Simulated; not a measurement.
# Ge_Sr in SrO (Fm-3m), charge +2, part 2 of 2

How does the lattice of SrO (Fm-3m) respond to Ge_Sr at charge +2, and which states lie at the filling edge? The model is a cell of 54 host atoms with 1 Sr taken out and 1 Ge put in.

Plane-wave PAW DFT, r2SCAN; relaxation and single points of a defect supercell at fixed charge in a uniform background.

So far. Step 2 (Relaxing the atoms, r2SCAN): Among the atoms that came to bonding distance: O30–Ge27 2.04 Å (from 2.58); O34–Ge27 2.05 Å (from 2.58); O36–Ge27 2.04 Å (from 2.58).

## Step 3: Single point

Level of this step: plane-wave PAW DFT, r2SCAN; single point of a charged defect supercell on the structure relaxed with r2SCAN; PAW set soft_1.

The relaxed structure is kept and the sampling changed to a 2×2×2 shifted mesh. This run also reports how far each state near the gap is spread.

The sampling is now a 2×2×2 shifted mesh.

Contents of qp2.point/input.yaml:

```yaml
crystal:
  checkpoint: "../qp2.relax.run"
  host: checkpoint
total_charge: 2
basis:
  ecutwfc: 500
  xc_grid: 2
hamiltonian:
  xc: r2scan
  pseudopotentials: { kind: paw, paw: { folder: soft_1 } }
kpoints:
  mp_grid: { grid: [2, 2, 2], shift: [0.5, 0.5, 0.5] }
scf:
  occupations: { method: fermi_dirac, width: 0.01 }
  max_iter: 80
output:
  forces: true
  eigenvalues: true
  charged_corrections:
    epsilon: 3.86
    static_epsilon: 21.43
    defect_position: [0.5, 0.5, 0.5]
  eigenstates: { localisation: true }
  populations: true
  band_densities: [{ bands: [v1, v1] }, { bands: [c1, c1] }]
  write_density: true
  write_potential: true
  volumetric_format: npy
checkpoint:
  read: "../qp2.relax.run"
  write: "../qp2.point.run"
  compress: false
  write_wavefunctions: false
  write_every: 100000
```

Launch:

```bash
dft run input.yaml --threads 8 --pin off --max-ram 15073MiB --backend cpu --events-out ev --progress --plain --runs-dir out
```

Numbers of over 12 decimals in the logs are rounded to 6 here.

The log of the run:

```text
[...]
crystal.checkpoint: the structure is that of <dir>, a `relax` run, at its step 8: its result, under r2scan at a charge of 2 e; 54 atoms read, 0 with a starting moment; crystal.structure_sha256 for this input is
[...]
Crystal: 54 atoms, lattice volume = 927.516 Å³
Basis set: ecut = 500 eV, 23505 PW (Γ), exchange–correlation on 160×160×160 points (8 copies of the dense FFT grid, shifted against one another)
Bands: 271, of which v1, the nominal top of the filled ones, is band 217 counted from 1 (216 counted from 0)
Symmetry: 1 space group operations
[...]
k-points: 4 of 8 (time reversal used)
[...]
Stability of the state it starts from, as read at its close in the unpolarized treatment: not read negative (Ritz values of 1 − χ₀K, real part plus size of imaginary part, from 1.0 to 1.3, by its mixing steps under no symmetry)
[...]
SCF iter   1: F=—  HF=-112192.305411 eV  |F-HF|=—  |Δ(HF+E_count)|=         —  Δρ=5.19e-4  dr2=2.58e-3  dr2_τ=1.29e-4  ethr=2.83e-7  ⟨swp⟩=15.0  Hψ=10521  notcnv=0  defer=11
eigensolver tolerance schedule calibrated: the retry pair's looser diagonalisation under-reported the residual by θ = 0.52 (0.13/decade); [...]
[...]
SCF iter   2: F=—  HF=-112192.304866 eV  |F-HF|=—  |Δ(HF+E_count)|=   5.45e-4  Δρ=2.57e-4  dr2=2.90e-4  dr2_τ=9.77e-5  ethr=2.83e-7  ⟨swp⟩=2.0  Hψ=1984  notcnv=0  defer=14
[...]
SCF iter   6: F=-112192.306536 eV  HF=-112192.306536 eV  |F-HF|=5.22e-9  |Δ(HF+E_count)|=   1.15e-7  Δρ=2.34e-6  dr2=3.67e-8  dr2_τ=5.35e-9  ethr=1.38e-11  ⟨swp⟩=20.0  Hψ=10504  notcnv=0
SCF 1 converged in 6 iterations: F = -112192.306536 eV  dr2 = 3.67e-8
[...]
SCF converged after 6 iterations
Free energy (F): -112192.306536 eV
[...]
Internal energy: -112192.306536 eV  (E = F + TS)
E sigma→0 (E₀):  -112192.306536 eV
Fermi energy:    9.156573 eV
[...]
--- Forces (eV/Å), atoms counted from 1 ---
  atom   1  Sr     0.00060541     0.00016234     0.00081511
  atom   2  O     -0.00002660    -0.00057330     0.00039115
  [... 24 atoms left out ...]
  atom  27  Ge     0.00045963    -0.00081028     0.00085889
  [... 1 atom left out ...]
  atom  29  Sr    -0.00049359    -0.00123095    -0.00536660
  atom  30  O     -0.00252410    -0.00250948    -0.01217235
  [... 2 atoms left out ...]
  atom  33  Sr    -0.00173116    -0.00574990    -0.00158123
  atom  34  O     -0.00292190    -0.00952448    -0.00226933
  [... 1 atom left out ...]
  atom  36  O      0.01276591     0.00334583     0.00276043
  [... 8 atoms left out ...]
  atom  45  Sr    -0.00573181    -0.00156717    -0.00058585
  atom  46  O     -0.01216498    -0.00303950    -0.00217265
  [... 1 atom left out ...]
  atom  48  O      0.00309272     0.01100689     0.00261160
  [... 3 atoms left out ...]
  atom  52  O      0.00276311     0.00239643     0.01210263
  [... 2 atoms left out ...]
  max |Σ_I F_I| component: 4.34e-3 eV/Å
--- Charged-cell corrections in eV (Makov–Payne, q = +2.000 e, ε = 3.860 of the electrons, 21.430 with the ions) ---
[...]
E_corr1          = +2.209667  (monopole, q²α_M/2εL)
  F Makov-Payne    = n/a  (the rows are of the electrons' constant alone; dft place-levels tells what screens the charge)
[...]
--- Band table (eV) ---
[...]
[... further k-points left out ...]
--- Löwdin populations: 54 sites ---
  site symbol       q [e]
     0     Sr      8.3318
     1      O      7.3549
  [... 24 atoms left out ...]
    26     Ge     12.7464
  [... 1 atom left out ...]
    28     Sr      8.3249
    29      O      7.1311
  [... 2 atoms left out ...]
    32     Sr      8.3249
    33      O      7.1333
  [... 1 atom left out ...]
    35      O      7.1312
  [... 8 atoms left out ...]
    44     Sr      8.3249
    45      O      7.1312
  [... 1 atom left out ...]
    47      O      7.1331
  [... 3 atoms left out ...]
    51      O      7.1311
  [... 2 atoms left out ...]
  spilling = 0.016858 (of n_electrons = 434.000000)
--- Band densities, each state counted as filled ---
  window                                       electrons  max residual (eV)  cut levels
  bands: [v1, v1]                               2.000000             2.7e-9           1
  bands: [c1, c1]                               2.000000             3.7e-4           0
```

It took 59 s on 8 threads of Arm Neoverse V2, shared host; peak memory 5.8 GiB; 7.7 min of CPU time.

Under r2SCAN at a 2×2×2 shifted mesh the largest force component on this structure is 0.01 eV/Å.

From eigenstates.tsv, first k-point; energies on the run's zero. The participation number counts the atoms that a state is spread over, of 54; bands count from 0.

```
spin  band  energy (eV)  occupation  participation  largest share on  share
both   211        7.335        2.00           20.4               O28   0.07
both   212        7.354        2.00           20.1               O28   0.10
both   213        7.354        2.00           20.1               O54   0.10
both   214        7.370        2.00           23.6               O42   0.06
both   215        7.436        2.00           20.6               O42   0.07
both   216        7.436        2.00           20.5               O18   0.07
both   217       10.870        0.00           22.4              Ge27   0.14
both   218       11.667        0.00           41.2              Sr17   0.05
both   219       11.667        0.00           41.2              Sr13   0.05
both   220       11.736        0.00           39.7              Sr13   0.05
both   221       12.173        0.00           45.7               Sr3   0.03
```

Under r2SCAN at the first k-point of a 2×2×2 shifted mesh, the highest filled state is spread over 21 of 54 atoms, and the lowest empty one, 3.43 eV above it, is spread over 22 of 54 atoms.

Valence electrons by atom (Löwdin), nearest atoms first, with the excess over far atoms of the same element, which can also hold differences between inequivalent host sites (the log counts sites from 0):

```
atom  distance from the centre (Å)  electrons  excess
Ge27                          0.00     12.746       -
 O36                          2.04      7.131  -0.232
 O52                          2.04      7.131  -0.232
 O30                          2.05      7.131  -0.232
 O48                          2.05      7.133  -0.230
 O46                          2.05      7.131  -0.232
 O34                          2.05      7.133  -0.230
Sr29                          3.60      8.325  -0.001
```

Smooth density of the highest filled band in the ac plane at fractional y = 0.500, through the centre, with atoms of Sr and Ge within 0.45 Å of it.

Values in units of 1e-3 Å⁻³, 13 rows by 16 columns, each cell a mean:
```
0.1 0.1 0.2 0.6 1.1 0.5 0.1 0.2 0.1 0.3 0.3 0.2 0.5 0.3 0.4 0.5
0.2 0.3 0.5 0.5 0.6 0.6 0.3 1.1 0.1 0.2 0.2 0.3 1.7 0.9 0.3 0.3
0.6 0.3 0.6 0.4 0.2 0.1 0.1 0.3 0.9 0.5 0.4 0.5 0.3 0.9 1.5 0.4
0.9 1.1 0.3 0.2 0.1 0.3 0.5 0.2 0.2 0.2 0.4 1.1 0.8 0.3 0.4 0.2
0.2 0.5 0.4 0.1 0.4 0.3 0.3 0.2 0.1 0.1 0.0 0.3 0.5 0.2 0.3 0.3
0.2 0.5 0.8 0.1 0.3 0.4 0.1 0.0 0.0 0.1 0.1 0.1 0.8 0.4 0.1 0.3
0.2 0.1 0.4 0.7 0.2 0.1 0.1 0.0 0.0 0.0 0.1 0.1 0.4 0.5 0.4 0.1
0.3 0.2 0.2 0.6 0.2 0.1 0.1 0.1 0.0 0.1 0.4 0.5 0.2 0.4 0.5 0.1
0.2 0.3 0.2 0.5 0.6 0.2 0.0 0.1 0.2 0.5 0.3 0.3 0.2 0.3 0.7 0.4
0.4 0.5 0.7 0.5 1.1 0.7 0.2 0.5 0.1 0.3 0.3 0.1 0.1 0.3 0.7 1.1
0.3 0.8 1.2 0.6 0.4 0.4 0.2 0.9 0.4 0.2 0.2 0.2 0.4 0.6 0.4 0.3
0.4 0.3 0.5 1.7 0.4 0.3 0.2 0.1 0.7 0.5 0.5 0.9 0.4 0.5 0.3 0.2
0.3 0.5 0.2 0.4 0.3 0.2 0.3 0.2 0.1 0.2 0.2 0.9 0.8 0.2 0.2 0.1
```
Columns run along a (10.9 Å), rows up along c (10.9 Å). Atoms in or near the plane, at fractional coordinates: Sr at (0.17, 0.17), Sr at (0.17, 0.50), Sr at (0.17, 0.83), Sr at (0.50, 0.17), Ge at (0.50, 0.50), Sr at (0.50, 0.83), Sr at (0.83, 0.17), Sr at (0.83, 0.50), Sr at (0.83, 0.83).

Smooth density of the lowest empty band in the ac plane at fractional y = 0.500, through the centre, with atoms of Sr and Ge within 0.45 Å of it.

Ten even steps from '_' (-0.28 Å⁻³) to '@' (0.10 Å⁻³), each cell a mean:
```
##############################################################
##############################################################
##############################################################
##############################################################
##############################################################
##############################################################
##############################################################
##############################################################
##############################################################
########################%%%%%%%%##############################
########################%%@@@@@@@@%%##########################
########################%%@@##__==@@%%########################
##########################%%@@++++@@@@########################
############################%%@@@@@@@@########################
################################%%%%##########################
##############################################################
##############################################################
##############################################################
##############################################################
##############################################################
##############################################################
##############################################################
##############################################################
##############################################################
```
Columns run along a (10.9 Å), rows up along c (10.9 Å). Atoms in or near the plane, at fractional coordinates: Sr at (0.17, 0.17), Sr at (0.17, 0.50), Sr at (0.17, 0.83), Sr at (0.50, 0.17), Ge at (0.50, 0.50), Sr at (0.50, 0.83), Sr at (0.83, 0.17), Sr at (0.83, 0.50), Sr at (0.83, 0.83).

Valence density in the ac plane at fractional y = 0.500, through the centre, with atoms of Sr and Ge within 0.45 Å of it. It is the smooth field of the valence electrons, not physical close to the nuclei.

Values in e/Å³, 13 rows by 16 columns, each cell a mean:
```
 0  0  0  0  0  0  0  0  0  0  0  0  0  0  0  0
 0  1  2  1  0  0  1  2  2  0  0  0  2  2  1  0
 0  0  2  2  1  0  0  2  2  1  0  0  1  2  2  0
 0  0  0  1  0  0  0  0  1  0  0  0  0  0  1  0
 0  0  0  0  0  0  0  0  0  0  0  0  0  0  0  0
 0  1  2  1  0  0  0  3  2  0  0  0  2  1  0  0
 0  1  2  2  1  0  0  9 17  1  0  0  2  2  2  0
 0  0  1  1  1  0  0  0  1  0  0  0  0  1  1  0
 0  0  0  0  0  0  0  0  0  0  0  0  0  0  0  0
 0  1  1  0  0  0  0  1  1  0  0  0  1  1  0  0
 0  1  2  2  0  0  1  2  2  1  0  0  2  2  1  0
 0  0  1  2  1  0  0  1  2  1  0  0  1  2  1  0
 0  0  0  0  0  0  0  0  0  0  0  0  0  0  0  0
```
Columns run along a (10.9 Å), rows up along c (10.9 Å). Atoms in or near the plane, at fractional coordinates: Sr at (0.17, 0.17), Sr at (0.17, 0.50), Sr at (0.17, 0.83), Sr at (0.50, 0.17), Ge at (0.50, 0.50), Sr at (0.50, 0.83), Sr at (0.83, 0.17), Sr at (0.83, 0.50), Sr at (0.83, 0.83).

From the caveats of place-levels on the r2SCAN run of this state at a 2×2×2 shifted mesh, each cut to its opening words:

- charge +2: it parts from the run at its places by a charge that spreads by about 2.7 Å along one vector (1.5 Å or more is wide), by its potential at epsilon 3.86, taken [...]
- charge +2: its alignment with the host at atomic sites is doubtful: the cell is too small to show whether the defect's potential has decayed: take a larger one

## Step 4: Results

```json
{"charge": "+2", "total moment": "none, the run has no spin polarisation", "energy gained in the first finished relaxation of this state as set up": "3.95 eV, from the randomly displaced start", "largest displacement from the ideal sites": "0.54 Å", "neighbours of Ge27": "O 2.04, O 2.04, O 2.04, O 2.04, O 2.05, O 2.05 Å", "move of Ge27 off its site": "0.00 Å", "highest filled state at the first k-point": "spread over 21 of 54 atoms", "lowest empty state at the first k-point": "3.43 eV above it, spread over 22 of 54 atoms"}
```

In words: At charge +2 the cell relaxes by 3.95 eV from its start (a figure that depends in part on that start) in its first finished relaxation; after the last one (r2SCAN) atoms stand up to 0.54 Å from the ideal sites; at the first k-point the highest filled state is spread over 21 of 54 atoms and the lowest empty one lies 3.43 eV above it. place-levels (r2SCAN) holds charge +2 at 0 μB, and puts (+2/+1) at 1.13 eV above the valence top, with a gap of 3.80 eV. The energy fell by 3.951 eV from the randomly displaced start; against the sites as typed, O52 ends farthest off, by 0.54 Å, once the mean shift is taken out. Against a neutral run at the same places, place-levels reads the difference in charge as wide (2.70 Å where it is widest against the cell, wide from 1.55 Å); the carrier so read can be that of either run. Keep in mind: r2SCAN makes the gap too small and tends to spread out bound carriers.

[Logs are printed without paths, hosts, clocks, repeated set-up lines and the standing remarks that a program may print on its own settings, such as how far it seeks lower states.]

[Hosts, paths, dates, database ids (printed as entryN), source tags and the programs' standing remarks are cut or masked in the printed files.]

[A defect's name tells the site on which it was built; relaxed atoms can leave that site.]

[For some hosts the program warned that the k-mesh of the response run may be too coarse for force constants and the static dielectric constant; such warnings are not shown here.]
